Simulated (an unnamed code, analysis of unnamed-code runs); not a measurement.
**Migration in CsCaF3 (Pm-3m): V_F hop (4.5 Å), charge +1**

Aim: the barrier of one jump in CsCaF3 (Pm-3m) at charge +1: V_F hop (4.5 Å). The model is a cell of 60 host atoms with 1 F taken out; F is the atom that moves.

Calculated with the unnamed code; plane-wave PAW DFT, PBEsol; nudged elastic band between two relaxed defect structures at fixed charge in a uniform background.

## (1) The starting structure

The cell holds 59 atoms: 12 Cs, 12 Ca and 35 F. Cell: a = 10.048 Å, b = 12.710 Å, c = 8.987 Å, α = 90.0°, β = 90.0°, γ = 108.4°. It derives from CsCaF3 (space group Pm-3m). Nearest the centre at fractional (0.833, 0.333, 0.500): Cs45 at 2.25 Å, F28 at 2.25 Å, F24 at 2.25 Å, F9 at 2.25 Å, Cs18 at 2.25 Å, Ca21 at 3.18 Å, Ca6 at 3.18 Å, Ca4 at 3.18 Å. The cell carries charge +1.

The cell's shortest repeat is 9.0 Å.

## (2) Relaxation of the start point, charge +1

A barrier is counted from a minimum, so both ends are relaxed first. Small random displacements break the symmetry of the ideal sites, so that the defect can distort if it gains by it. The charge of +1 is set by the electron count, and a uniform background keeps the cell neutral.

Input file qp1.start/input.yaml:

```yaml
crystal:
  lattice:
    - [8.98746481, 4.4937324, 0.0]
    - [-8.98746481, 8.98746481, 0.0]
    - [0.0, 0.0, 8.98746481]
  atoms:
    - { symbol: Cs, position: [0.0, 0.0, 0.0] }
    - { symbol: Cs, position: [0.33333333, 0.33333333, 0.0] }
    - { symbol: Cs, position: [0.66666667, 0.16666667, 0.0] }
    - { symbol: Ca, position: [0.0, 0.25, 0.25] }
    - { symbol: Ca, position: [0.33333333, 0.08333333, 0.25] }
    - { symbol: Ca, position: [0.66666667, 0.41666667, 0.25] }
    - { symbol: F, position: [0.16666667, 0.16666667, 0.25] }
    - { symbol: F, position: [0.5, 0.0, 0.25] }
    - { symbol: F, position: [0.83333333, 0.33333333, 0.25] }
    - { symbol: F, position: [0.16666667, 0.41666667, 0.25] }
    - { symbol: F, position: [0.5, 0.25, 0.25] }
    - { symbol: F, position: [0.83333333, 0.08333333, 0.25] }
    - { symbol: F, position: [0.0, 0.25, 0.0] }
    - { symbol: F, position: [0.33333333, 0.08333333, 0.0] }
    - { symbol: F, position: [0.66666667, 0.41666667, 0.0] }
    - { symbol: Cs, position: [0.0, 0.0, 0.5] }
    - { symbol: Cs, position: [0.33333333, 0.33333333, 0.5] }
    - { symbol: Cs, position: [0.66666667, 0.16666667, 0.5] }
    - { symbol: Ca, position: [0.0, 0.25, 0.75] }
    - { symbol: Ca, position: [0.33333333, 0.08333333, 0.75] }
    - { symbol: Ca, position: [0.66666667, 0.41666667, 0.75] }
    - { symbol: F, position: [0.16666667, 0.16666667, 0.75] }
    - { symbol: F, position: [0.5, 0.0, 0.75] }
    - { symbol: F, position: [0.83333333, 0.33333333, 0.75] }
    - { symbol: F, position: [0.16666667, 0.41666667, 0.75] }
    - { symbol: F, position: [0.5, 0.25, 0.75] }
    - { symbol: F, position: [0.83333333, 0.08333333, 0.75] }
    - { symbol: F, position: [0.0, 0.25, 0.5] }
    - { symbol: F, position: [0.33333333, 0.08333333, 0.5] }
    - { symbol: Cs, position: [0.0, 0.5, 0.0] }
    - { symbol: Cs, position: [0.33333333, 0.83333333, 0.0] }
    - { symbol: Cs, position: [0.66666667, 0.66666667, 0.0] }
    - { symbol: Ca, position: [0.0, 0.75, 0.25] }
    - { symbol: Ca, position: [0.33333333, 0.58333333, 0.25] }
    - { symbol: Ca, position: [0.66666667, 0.91666667, 0.25] }
    - { symbol: F, position: [0.16666667, 0.66666667, 0.25] }
    - { symbol: F, position: [0.5, 0.5, 0.25] }
    - { symbol: F, position: [0.83333333, 0.83333333, 0.25] }
    - { symbol: F, position: [0.16666667, 0.91666667, 0.25] }
    - { symbol: F, position: [0.5, 0.75, 0.25] }
    - { symbol: F, position: [0.83333333, 0.58333333, 0.25] }
    - { symbol: F, position: [0.0, 0.75, 0.0] }
    - { symbol: F, position: [0.33333333, 0.58333333, 0.0] }
    - { symbol: F, position: [0.66666667, 0.91666667, 0.0] }
    - { symbol: Cs, position: [0.0, 0.5, 0.5] }
    - { symbol: Cs, position: [0.33333333, 0.83333333, 0.5] }
    - { symbol: Cs, position: [0.66666667, 0.66666667, 0.5] }
    - { symbol: Ca, position: [0.0, 0.75, 0.75] }
    - { symbol: Ca, position: [0.33333333, 0.58333333, 0.75] }
    - { symbol: Ca, position: [0.66666667, 0.91666667, 0.75] }
    - { symbol: F, position: [0.16666667, 0.66666667, 0.75] }
    - { symbol: F, position: [0.5, 0.5, 0.75] }
    - { symbol: F, position: [0.83333333, 0.83333333, 0.75] }
    - { symbol: F, position: [0.16666667, 0.91666667, 0.75] }
    - { symbol: F, position: [0.5, 0.75, 0.75] }
    - { symbol: F, position: [0.83333333, 0.58333333, 0.75] }
    - { symbol: F, position: [0.0, 0.75, 0.5] }
    - { symbol: F, position: [0.33333333, 0.58333333, 0.5] }
    - { symbol: F, position: [0.66666667, 0.91666667, 0.5] }
total_charge: 1
basis:
  ecutwfc: 420
  xc_grid: 2
hamiltonian:
  xc: pbesol
kpoints:
  mp_grid: { grid: [1, 1, 1], shift: [0.25, 0.25, 0.25] }
scf:
  occupations: { method: fixed }
  max_iter: 120
output:
  forces: true
relax:
  f_tol: 0.02
  max_steps: 70
  random_displacement: { amplitude: 0.03, seed: 6214 }
```

On the command line:

```sh
> dft run input.yaml --threads 32 --pin off --max-ram 84787MiB --backend cuda --events-out ev --progress --plain --runs-dir out --max-vram 78GiB
```

Output:

```text
[...]
Engine: dft, aarch64-unknown-linux-gnu
[...]
Pseudopotential: Cs, paw, valence charge 9, recommended cutoff 420 eV (normal), Cs.paw
Pseudopotential: Ca, paw, valence charge 10, recommended cutoff 420 eV (normal), Ca.paw
Pseudopotential: F, paw, valence charge 7, recommended cutoff 420 eV (normal), F.paw
Functional definition: PBEsol
[...]
Crystal: 59 atoms, lattice volume = 1088.937 Å³
Basis set: ecut = 420 eV, 21293 PW (Γ), exchange–correlation on 144×180×128 points (8 copies of the dense FFT grid, shifted against one another)
Bands: 295, of which v1, the nominal top of the filled ones, is band 236 counted from 1 (235 counted from 0)
[...]
k-points: 1
[...]
SCF iter   2: F=—  HF=-116681.888043 eV  |F-HF|=—  |Δ(HF+E_count)|=   1.58e-1  Δρ=2.24e-3  dr2=2.35e-1  ethr=1.62e-4  ⟨swp⟩=3.0  Hψ=425  notcnv=0  defer=57
[...]
SCF 1 converged in 7 iterations: F = -116681.860299 eV  dr2 = 9.06e-6
[...]
relax step   1: F+E_penalty+E_count = -116681.86029883 eV  Δ(F+E_penalty+E_count) = +0.000e0 eV  max|allowed force component| = 1.731e0 eV/Å  Δτ_max = 0.0000 Å  (7 SCF iters, dr2 threshold 1.00e-5 eV, [...]
[...]
SCF iter   1: F=—  HF=-116683.276065 eV  |F-HF|=—  |Δ(HF+E_count)|=         —  Δρ=1.10e-2  dr2=1.99e0  ethr=4.18e-4  ⟨swp⟩=2.0  Hψ=1137  notcnv=0  defer=57
[...]
SCF iter   2: F=—  HF=-116682.681992 eV  |F-HF|=—  |Δ(HF+E_count)|=   5.94e-1  Δρ=4.53e-3  dr2=3.30e-1  ethr=4.18e-4  ⟨swp⟩=3.0  Hψ=472  notcnv=0  defer=57
[...]
SCF 5 converged in 6 iterations: F = -116682.685306 eV  dr2 = 6.25e-8
[...]
relax step   5: F+E_penalty+E_count = -116682.68530562 eV  Δ(F+E_penalty+E_count) = -7.620e-4 eV  max|allowed force component| = 9.744e-3 eV/Å  Δτ_max = 0.0100 Å  (6 SCF iters, accepted)
SCF converged after 6 iterations
[...]
```

Elapsed: 3.2 s, on 1 × NVIDIA GB200 with 32 threads of Arm Neoverse V2, shared host; peak memory 1.4 GiB; 12 s of CPU time.

Relaxation path:

```csv
step,energy less that of the first step (eV),largest force component (eV/Å)
1,0.0000,1.7311
2,-0.7118,0.1947
3,-0.8065,0.2209
4,-0.8242,0.0482
5,-0.8250,0.0097
```

The atoms that moved most (Å, from the sites as typed, ahead of the random displacement, the mean shift of all atoms taken out):

```csv
atom,dx,dy,dz,length
F24,-0.063,-0.001,-0.180,0.191
F9,-0.063,-0.001,0.180,0.191
F37,0.063,0.001,0.179,0.190
F52,0.063,0.001,-0.179,0.190
F41,0.007,-0.052,0.161,0.170
F56,0.007,-0.052,-0.161,0.170
F26,-0.007,0.052,-0.161,0.169
F11,-0.007,0.052,0.160,0.169
```

Neighbours of F28 at the end:

```
atom  distance (Å)
 Ca4         2.241
Ca19         2.241
Cs17         3.019
  F9         3.122
 F24         3.123
  F7         3.165
 F22         3.165
Cs16         3.169
 F12         3.190
 F27         3.190
 F10         3.192
 F25         3.192
Cs45         3.215
Cs18         3.220
```

Numbers from this step:

```yaml
free_energy: -116682.6853 eV
r_m_s_move_of_the_farther_half_of_the_atoms: 0.05435 Å
largest_move_from_the_ideal_geometry_of_this_structure_a_common_shift_of_the_far_atoms_taken_out: 0.1953 Å
```

The relaxation gained 0.825 eV and ended with a largest force component of 0.0097 eV/Å.

## (3) Relaxation of the end point, charge +1

The end point is relaxed in the same cell and settings, so that the two energies compare. Atoms more than 3.2 Å from the middle of the hop start where the first relaxation left them, the nearer ones on or close to their ideal places, with small random displacements.

Input file qp1.end/input.yaml:

```yaml
crystal:
  lattice:
    - [8.98746481, 4.4937324, 0.0]
    - [-8.98746481, 8.98746481, 0.0]
    - [0.0, 0.0, 8.98746481]
  atoms:
    - { symbol: Cs, position: [0.0001829, 6.401e-05, -6.86e-06] }
    - { symbol: Cs, position: [0.32210597, 0.33043608, -8.31e-06] }
[... 1 atom line left out ...]
    - { symbol: Ca, position: [0.0, 0.25, 0.25] }
[... 1 atom line left out ...]
    - { symbol: Ca, position: [0.66666667, 0.41666667, 0.25] }
[... 2 atom lines left out ...]
    - { symbol: F, position: [0.83333333, 0.33333333, 0.25] }
[... 8 atom lines left out ...]
    - { symbol: Cs, position: [0.66666667, 0.16666667, 0.5] }
    - { symbol: Ca, position: [0.0, 0.25, 0.75] }
[... 1 atom line left out ...]
    - { symbol: Ca, position: [0.66666667, 0.41666667, 0.75] }
[... 2 atom lines left out ...]
    - { symbol: F, position: [0.83333333, 0.33333333, 0.75] }
[... 1 atom line left out ...]
    - { symbol: F, position: [0.50323103, 0.25459387, 0.73209183] }
[... 1 atom line left out ...]
    - { symbol: F, position: [-0.333333, 0.416667, 0.5] }
[... 12 atom lines left out ...]
    - { symbol: F, position: [0.82987376, 0.57964495, 0.26794925] }
[... 3 atom lines left out ...]
    - { symbol: Cs, position: [0.0, 0.5, 0.5] }
[... 10 atom lines left out ...]
    - { symbol: F, position: [0.8298467, 0.57966343, 0.73206262] }
[... 2 atom lines left out ...]
    - { symbol: F, position: [0.66657894, 0.91711662, 0.50000101] }
total_charge: 1
basis:
  ecutwfc: 420
  xc_grid: 2
hamiltonian:
  xc: pbesol
kpoints:
  mp_grid: { grid: [1, 1, 1], shift: [0.25, 0.25, 0.25] }
scf:
  occupations: { method: fixed }
  max_iter: 120
output:
  forces: true
relax:
  f_tol: 0.02
  max_steps: 70
  random_displacement: { amplitude: 0.01, seed: 6214 }
```

Output:

```text
[...]
Crystal: 59 atoms, lattice volume = 1088.937 Å³
Basis set: ecut = 420 eV, 21293 PW (Γ), exchange–correlation on 144×180×128 points (8 copies of the dense FFT grid, shifted against one another)
Bands: 295, of which v1, the nominal top of the filled ones, is band 236 counted from 1 (235 counted from 0)
[...]
k-points: 1
[...]
SCF iter   2: F=—  HF=-116681.570963 eV  |F-HF|=—  |Δ(HF+E_count)|=   1.63e-1  Δρ=2.26e-3  dr2=2.42e-1  ethr=1.66e-4  ⟨swp⟩=3.0  Hψ=424  notcnv=0  defer=57
[...]
SCF 1 converged in 7 iterations: F = -116681.538762 eV  dr2 = 7.46e-6
[...]
relax step   1: F+E_penalty+E_count = -116681.53876153 eV  Δ(F+E_penalty+E_count) = +0.000e0 eV  max|allowed force component| = 1.610e0 eV/Å  Δτ_max = 0.0000 Å  (7 SCF iters, dr2 threshold 1.00e-5 eV, [...]
[...]
SCF 5 converged in 6 iterations: F = -116682.685313 eV  dr2 = 5.51e-8
relax step   5: F+E_penalty+E_count = -116682.68531289 eV  Δ(F+E_penalty+E_count) = -1.096e-3 eV  max|allowed force component| = 3.667e-3 eV/Å  Δτ_max = 0.0086 Å  (6 SCF iters, accepted)
SCF converged after 6 iterations
[...]
```

Run time: 3.4 s. Hardware: 1 × NVIDIA GB200 with 32 threads; peak memory 1.4 GiB.

The steps of the relaxation:

```csv
step,energy less that of the first step (eV),largest force component (eV/Å)
1,0.0000,1.6105
2,-0.8959,0.4423
3,-1.1339,0.1200
4,-1.1455,0.0402
5,-1.1466,0.0037
```

The atoms that moved most (Å, from the sites as typed, ahead of the random displacement):

```csv
atom,dx,dy,dz,length
Cs17,0.174,0.213,0.000,0.275
F7,-0.037,-0.013,0.217,0.220
F22,-0.037,-0.013,-0.216,0.220
F37,-0.037,-0.013,-0.216,0.220
F52,-0.037,-0.013,0.215,0.219
Cs2,0.139,0.161,0.000,0.213
F10,0.008,-0.052,0.183,0.190
F25,0.008,-0.052,-0.183,0.190
```

Neighbours of F28 at the end:

| atom | distance (Å) |
| --- | --- |
| Ca21 | 2.241 |
| Ca6 | 2.241 |
| Cs17 | 3.019 |
| F24 | 3.121 |
| F9 | 3.121 |
| F52 | 3.166 |
| F37 | 3.166 |
| Cs47 | 3.168 |
| F41 | 3.190 |
| F56 | 3.190 |
| F26 | 3.192 |
| F11 | 3.192 |
| Cs18 | 3.214 |
| Cs45 | 3.219 |

Read from the output:

```yaml
free_energy: -116682.6853 eV
r_m_s_move_of_the_farther_half_of_the_atoms: 0.06139 Å
largest_move_from_the_ideal_geometry_of_this_structure_a_common_shift_of_the_far_atoms_taken_out: 0.1938 Å
```

The relaxation gained 1.147 eV and ended with a largest force component of 0.0037 eV/Å. The end lies within 1 meV of the start.

[end of part 1 of 2]

[Logs are printed without paths, hosts, clocks, repeated set-up lines and the standing remarks that a program may print on its own settings, such as how far it seeks lower states.]

[Hosts, paths, dates, database ids (printed as entryN), source tags and the programs' standing remarks are cut or masked in the printed files.]
